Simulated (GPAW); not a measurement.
# How the form of the self-energy moves the gap of KCl (Sylvite)

Aim: compare treatments of exchange, screening and correlation for the gap of KCl (Sylvite).

Main program and level: GPAW 26.7.0; PBE and many-body steps on it, plane waves.

Most raw output is cut from this account.

### 1. Starting point

It takes space group Fm-3m (No. 225, cubic). Conventional cell: a = 6.293 Å, b = 6.293 Å, c = 6.293 Å, α = 90.00°, β = 90.00°, γ = 90.00°. Nearest to K lie 6 Cl at 3.15 Å. Nearest to Cl lie 6 K at 3.15 Å. Farther neighbours and most contacts between anions are not listed.

Coordinates:

```cif
data_structure
_symmetry_space_group_name_H-M 'Fm-3m'
_symmetry_Int_Tables_number 225
_cell_length_a 6.2929
_cell_length_b 6.2929
_cell_length_c 6.2929
_cell_angle_alpha 90.000
_cell_angle_beta 90.000
_cell_angle_gamma 90.000
_cell_volume 249.21
loop_
_atom_site_label
_atom_site_type_symbol
_atom_site_symmetry_multiplicity
_atom_site_Wyckoff_symbol
_atom_site_fract_x
_atom_site_fract_y
_atom_site_fract_z
_atom_site_occupancy
K1 K 4 a 0.00000 0.00000 0.00000 1
Cl1 Cl 4 b 0.50000 0.00000 0.00000 1
```

The cell and positions come from the Crystallography Open Database and are kept as given unless a step says otherwise.

### 2. Empty states on the mesh, 4×4×4 mesh, 269 bands

This step: GPAW 26.7.0; DFT, PBE, plane waves, PAW.

The sums over transitions need many empty states on a uniform mesh; this step solves for them.

run.py

```python
import json
import numpy as np
from gpaw.mpi import world
from gpaw import GPAW

calc = GPAW('gs.gpw').fixed_density(kpts={'size': (4, 4, 4), 'gamma': True},
    parallel={'domain': 1, 'band': 1},
    txt='nscf.txt')
calc.diagonalize_full_hamiltonian(nbands=269)
calc.write('full.gpw', mode='all')
res = {}
kpts = calc.get_ibz_k_points()
res['kpts'] = kpts
res['eigenvalues'] = [calc.get_eigenvalues(kpt=k) for k in range(len(kpts))]
res['n_electrons'] = calc.get_number_of_electrons()

if world.rank == 0:
    with open('result.json', 'w') as f:
        json.dump(res, f, default=lambda x: x.tolist())
```

Launch:

```
> mpirun -n 4 gpaw python run.py
```

Run time: 12 s. Hardware: 4 MPI ranks of Arm Neoverse V1, shared host; peak memory 1.2 GiB.

Numbers from this step:

| Property | Result |
| --- | --- |
| gap | 5.194 eV |
| k of the valence top | 0, 0, 0 |
| k of the conduction bottom | 0, 0, 0 |
| least direct gap | 5.194 eV |
| k points computed | 8 |
| lowest point of the top converged band, above the valence top | 144.1487 eV |

On this mesh the gap is 5.194 eV.

### 3. G0W0, Godby-Needs plasmon pole

G0W0 replaces the xc potential by the self-energy, built once from these orbitals. Only a window of levels is corrected, while the sums run over the empty bands that the input names.

This step: G0W0 with a vertex from the rALDA kernel on PBE, plane waves, PAW.

run.py

```python
import json
import numpy as np
from gpaw.mpi import world
from gpaw.response.g0w0 import G0W0

gw = G0W0('full.gpw',
    filename='gw',
    kpts=[0],
    bands=(6, 10),
    ecut=150,
    nbands=259,
    integrate_gamma='WS',
    ppa=True,
    xc='rALDA',
    fxc_mode=None,
    fxc_modes=['GWP', 'GWS', 'GWG'],
    do_GW_too=True)
gw.calculate()
res = {mode: {k: v for k, v in r.items() if k != 'sigma_eskwn'}
       for mode, r in gw.all_results.items()}

if world.rank == 0:
    with open('result.json', 'w') as f:
        json.dump(res, f, default=lambda x: x.tolist())
```

Launch:

```
> mpirun -n 4 gpaw python run.py
```

Wall time 6.6 min (4 MPI ranks); peak memory 4.6 GiB.

Numbers from this step:

- gap with the vertex in the polarisability: 7.764 eV
- gap with the vertex in the self-energy: 8.220 eV
- gap with the vertex in both: 8.014 eV
- G0W0 gap on the points computed: 7.996 eV
- least direct G0W0 gap on the computed points: 7.996 eV
- Z at the valence top: 0.8166
- Z at the conduction bottom: 0.8787
- starting gap on the mesh: 5.194 eV
- k of the valence top: 0, 0, 0
- k of the conduction bottom: 0, 0, 0

The gap on the mesh goes from 5.19 eV to 8.00 eV, a correction of +2.80 eV.

### 4. G0W0 with rALDA vertex

run.py: that of step 3 with these lines changed.

```diff
@@ -9,4 +9,4 @@
     bands=(6, 10),
-    ecut=150,
-    nbands=259,
+    ecut=90,
+    nbands=120,
     integrate_gamma='WS',
@@ -14,5 +14,3 @@
     xc='rALDA',
-    fxc_mode=None,
-    fxc_modes=['GWP', 'GWS', 'GWG'],
-    do_GW_too=True)
+    fxc_mode='GWG')
 gw.calculate()
```

Launch:

```
> mpirun -n 4 gpaw python run.py
```

Run time: 75 s. Hardware: 4 MPI ranks; peak memory 2.5 GiB; 5 min of CPU time.

Numbers from this step:

```yaml
quasiparticle_gap_on_the_points_computed: 7.949 eV
least_direct_quasiparticle_gap_on_the_computed_points: 7.949 eV
z_at_the_valence_top: 0.8232
z_at_the_conduction_bottom: 0.8911
starting_gap_on_the_mesh: 5.194 eV
k_of_the_valence_top: 0, 0, 0
k_of_the_conduction_bottom: 0, 0, 0
```

Against G0W0 in GPAW (4×4×4 mesh, 259 bands, screening to 150 eV, Godby-Needs plasmon pole), the gap moves by −0.047 eV.

### 5. The runs together

Times are wall times on 4 MPI ranks of Arm Neoverse V1, shared host, good to a factor of about two.

| run | mesh | bands | screening cutoff (eV) | DFT gap (eV) | gap on the mesh (eV) | direct (eV) | time |
| --- | --- | --- | --- | --- | --- | --- | --- |
| G0W0, Godby-Needs plasmon pole | 4×4×4 | 259 | 150 | 5.194 | 7.996 | 7.996 | 6.6 min |
| G0W0 with rALDA vertex | 4×4×4 | 120 | 90 | 5.194 | 7.949 | 7.949 | 75 s |

### 6. Outcome

```json
{
  "G0W0, Godby-Needs plasmon pole": "7.996 eV",
  "G0W0 with rALDA vertex": "7.949 eV",
  "known limits": "not at the basis limit"
}
```

**Reading.** G0W0 with rALDA vertex: −0.047 eV against G0W0, Godby-Needs plasmon pole, at other bands or cutoff, so not like for like. With the rALDA kernel as a vertex the gap is 7.76 eV (in the polarisability), 8.22 eV (in the self-energy) and 8.01 eV (in both), against 8.00 eV without. Bands and cutoff are finite, so the gap is not at the basis limit. The miss can reach some tenths of an eV and take either sign; the mesh is an error of its own. These stock PAW sets were not made for GW. In the G0W0 runs levels were corrected at 1 k point alone, so a gap called «on the mesh» is the least over those, and an edge elsewhere would be missed.

[Paths, hosts, dates, memory and timing lines, banners, echoed tables and standing remarks are left out of the program output.]

[Logs are printed without paths, hosts, clocks, repeated set-up lines and the standing remarks that a program may print on its own settings, such as how far it seeks lower states.]

[Runs of the session that timed out or met a known fault of the program may be left out.]

[Hosts, paths, dates, database ids (printed as entryN), source tags and the programs' standing remarks are cut or masked in the printed files.]
